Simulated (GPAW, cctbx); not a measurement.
## Bonding in Cr as X-rays see it

Question: what cutoff and k-mesh do the bonding changes in the structure factors of Cr need?

**The experiment.** Quantitative convergent-beam electron diffraction near zone axes, 10 to 20 patterns a value, Debye–Waller factors refined with them and taken out, at 100 K (X. Sang, A. Kulovits, G. Wang and J. Wiezorek, arXiv:1210.6381 (2012)). Static X-ray structure factors in e per atom, the cell's value over the absolute value of its phase sum: 110 16.33 ± 0.02, 200 13.39 ± 0.04.

The cell is fixed at the measured lattice constants. All numbers below are calculated, apart from the measured values cited.

Structure: Im-3m (no. 229), a = 2.8770 Å, b = 2.8770 Å, c = 2.8770 Å, α = 90.00°, β = 90.00°, γ = 90.00°.

| atom | mult. | x | y | z |
| --- | --- | --- | --- | --- |
| Cr1 | 2 | 0 | 0 | 0 |

### 1. Density and charge transfer

X-rays see the whole electron density, so the PAW density is rebuilt with its core regions. Subtracting spherical free atoms from the same code cancels the cores and leaves the deformation density Δρ, the part due to bonding.

Settings: PBE, 900 eV, 24×24×24 k-points, Fermi–Dirac width 0.05 eV; primitive cell of 1 atom.

```console
$ OMP_NUM_THREADS=1 mpirun -n 4 gpaw python run.py > gpaw.log
```

```text
|iter:   1|       0s |  -11.427698 | +0.71 |       |
|iter:   2|       2s |  -10.948245 | -1.59 | -0.50 |
|iter:   3|       4s |   -9.420038 | -0.14 | -0.55 |
...
|iter:  13|      25s |   -9.401989c| -6.74 | -5.97c|
|iter:  14|      27s |   -9.401989c| -7.17 | -6.07c|
|iter:  15|      28s |   -9.401989c| -7.54c| -6.37c|
```

```text
grid (36, 36, 36)  electrons 24.000  moved by bonding 0.414 e
deformation density beyond 0.5 A of the nuclei: max 0.071, min -0.563 e/A^3
atom        x       y       z   Voronoi charge  moment
Cr1    0.0000  0.0000  0.0000      0.000       0.00
mean inner potential of superposed free atoms 28.131 V
total magnetic moment 0.000 muB
```

Deformation density in a plane through the shortest contact of the Cr atom at the origin, in 0.01 e/Å³ (clipped at ±99); x from -1.6 to 4.1 Å, y from 2.4 down to -2.4 Å:

```text
  .   .   1   6   3   4   .   .   1   4   6   1   .   .   .   1
  . -37  -2   6   2  -8   .   . -14   3   6  -2  -9   . -48  -4
 -7 -11   1   7   5   1   0 -13  -5   5   7   4   1  -5 -12   0
  5   4   5   5   5   6   6   4   5   5   5   6   6   5   4   5
  6   7   3  -7  -6   2   4   7   6  -1 -10  -1   2   5   7   4
  2   6  -1 -32   .  -2  -3   5   5  -9 -62   .  -8   1   6   1
  2   6   2   9   .   .   1   5   5   1   .   .   9   2   6   2
  1   6   1  -8   . -62  -9   5   5  -3  -2   . -32  -1   6   2
  4   7   5   2  -1 -10  -1   6   7   4   2  -6  -7   3   7   6
  5   4   5   6   6   5   5   5   4   6   6   5   5   5   4   5
  0 -12  -5   1   4   7   5  -5 -13   0   1   5   7   1 -11  -7
 -4 -48   .  -9  -2   6   3 -14   .   .  -8   2   6  -2 -37   .
  1   .   .   .   1   6   4   1   .   .   4   3   6   1   .   .
```

Atoms in or within 0.15 Å of the plane: Cr (3.3, 2.4), Cr (2.5, 0.0), Cr (0.8, 2.4), Cr (1.7, -2.4), Cr (0.0, 0.0), Cr (-0.8, -2.4) Å. Dots mark points within about 0.45 Å of a nucleus; large values next to them are atomic features.

Along the shortest contact from the Cr atom at the map's origin, Cr–Cr at 2.49 Å, Δρ is +0.06 e/Å³ at the midpoint; the highest value on the line, +0.07, lies at the edge of the range, 0.5 Å from Cr, and is an atomic rather than a bond feature: little piles up between the atoms, as is usual in a metallic crystal, which this run finds. Point values carry grid noise of about 0.01 e/Å³. The run needed 15 iterations, 40 s on 4 cores of Arm Neoverse N1 (shared host), peak memory 0.78 GiB.

### 2. Structure factors

The Fourier components of Δρ, added to those of the free atoms, give the static X-ray structure factors; the Mott–Bethe relation turns them into the Fourier components V of the potential that fast electrons feel.

```text
static structure factors of the conventional cell: F in electrons, V (Mott-Bethe) in volts
   h  k  l      d  |F| table  |F| free   |F| DFT   change   |V| free  |V| DFT  change %
   0  1  1  2.0343    33.404    33.233    32.652   -0.581    11.763   12.226      3.9
   0  2  0  1.4385    27.153    27.149    26.831   -0.318     8.305    8.432      1.5
   1  2  1  1.1745    23.278    23.327    23.317   -0.011     6.551    6.554      0.0
   0  2  2  1.0172    20.656    20.728    20.753    0.025     5.431    5.426     -0.1
   0  3  1  0.9098    18.801    18.882    18.770   -0.112     4.639    4.657      0.4
```

The largest X-ray change is -0.58 e on 011, 1.7 % of |F|. For electrons V goes as (Z − F)/g², so a change of F counts against Z − F, which is small at low angle and wherever the atoms' terms cancel: |V| of 011 moves by +3.9 % (11.76 to 12.23 V) against -1.7 % in |F|. The tabulated Hartree–Fock atoms differ from the free DFT atoms by up to 0.17 e, so the choice of reference atom matters too.

Against the measurement (e per atom, the cell's value over the absolute value of its phase sum):

```
hkl  measured  s.u.  free atoms     PBE   error
110     16.33  0.02      16.616  16.326  -0.004
200     13.39  0.04      13.575  13.415  +0.025
```

R = Σ|ΔF|/ΣF goes from 1.58 % for free atoms to 0.10 % with bonding; the worst miss is 200, +0.025 e, 0.6 s.u.

### 3. How cheap can the run be?

Cheaper settings are set against the first, tightest run to find what the result needs. Some rows differ from it in more than one setting, so each label gives them all, and single effects show between rows that share the rest.

| run | ΔF 011 (e) | ΔF 020 (e) | ΔF 031 (e) | moved (e) | R vs measured (%) | time |
| --- | --- | --- | --- | --- | --- | --- |
| 900 eV 24×24×24 | -0.581 | -0.318 | -0.112 | 0.414 | 0.10 | 40 s |
| 200 eV 19×19×19 | -0.590 | -0.347 | -0.126 | 0.411 | 0.06 | 9.4 s |
| 300 eV 19×19×19 | -0.589 | -0.319 | -0.105 | 0.427 | 0.11 | 11 s |
| 400 eV 19×19×19 | -0.584 | -0.320 | -0.111 | 0.419 | 0.10 | 12 s |
| 550 eV 19×19×19 | -0.584 | -0.319 | -0.112 | 0.417 | 0.10 | 15 s |
| 700 eV 3×3×3 | -0.643 | -0.297 | -0.093 | 0.450 | 0.24 | 6.2 s |
| 700 eV 5×5×5 | -0.583 | -0.323 | -0.114 | 0.416 | 0.09 | 7.4 s |
| 700 eV 8×8×8 | -0.588 | -0.324 | -0.115 | 0.421 | 0.10 | 7.9 s |
| 700 eV 13×13×13 | -0.586 | -0.317 | -0.110 | 0.415 | 0.11 | 10 s |
| 700 eV 19×19×19 width 0.2 | -0.577 | -0.313 | -0.109 | 0.409 | 0.10 | 16 s |
| 700 eV 19×19×19 width 0.5 | -0.549 | -0.271 | -0.085 | 0.383 | 0.21 | 15 s |

Within 0.01 e of the base on all three: 700 eV 5×5×5, 700 eV 8×8×8, 700 eV 13×13×13, 300 eV 19×19×19, 400 eV 19×19×19, 550 eV 19×19×19 and 700 eV 19×19×19 width 0.2; the cheapest takes 0.18 of the base's time. The largest error, 0.062 e, comes with 700 eV 3×3×3. Times are from shared hosts.

### 4. Answer

Bonding moves 0.41 e in the primitive cell of Cr and changes the structure factors of the conventional cell in the table above by at most 0.58 e (011, 1.7 %). That takes R against the measured values from 1.58 to 0.10 %. The shortest bond, Cr–Cr, has Δρ = +0.06 e/Å³ at its midpoint, with no localised bond charge. Within 0.01 e of the base on all three: 700 eV 5×5×5, 700 eV 8×8×8, 700 eV 13×13×13, 300 eV 19×19×19, 400 eV 19×19×19, 550 eV 19×19×19 and 700 eV 19×19×19 width 0.2; the cheapest takes 0.18 of the base's time. The largest error, 0.062 e, comes with 700 eV 3×3×3. Limits: static density, frozen cores, no spin–orbit coupling; chromium's antiferromagnetism is left out (no spin polarisation).

[Outputs are excerpts: Python notices, other lines and further rows are left out; steps that failed or that the build refused (PBEsol, TPSS) are not shown.]

[Logs are printed without paths, hosts, clocks, repeated set-up lines and the standing remarks that a program may print on its own settings, such as how far it seeks lower states.]
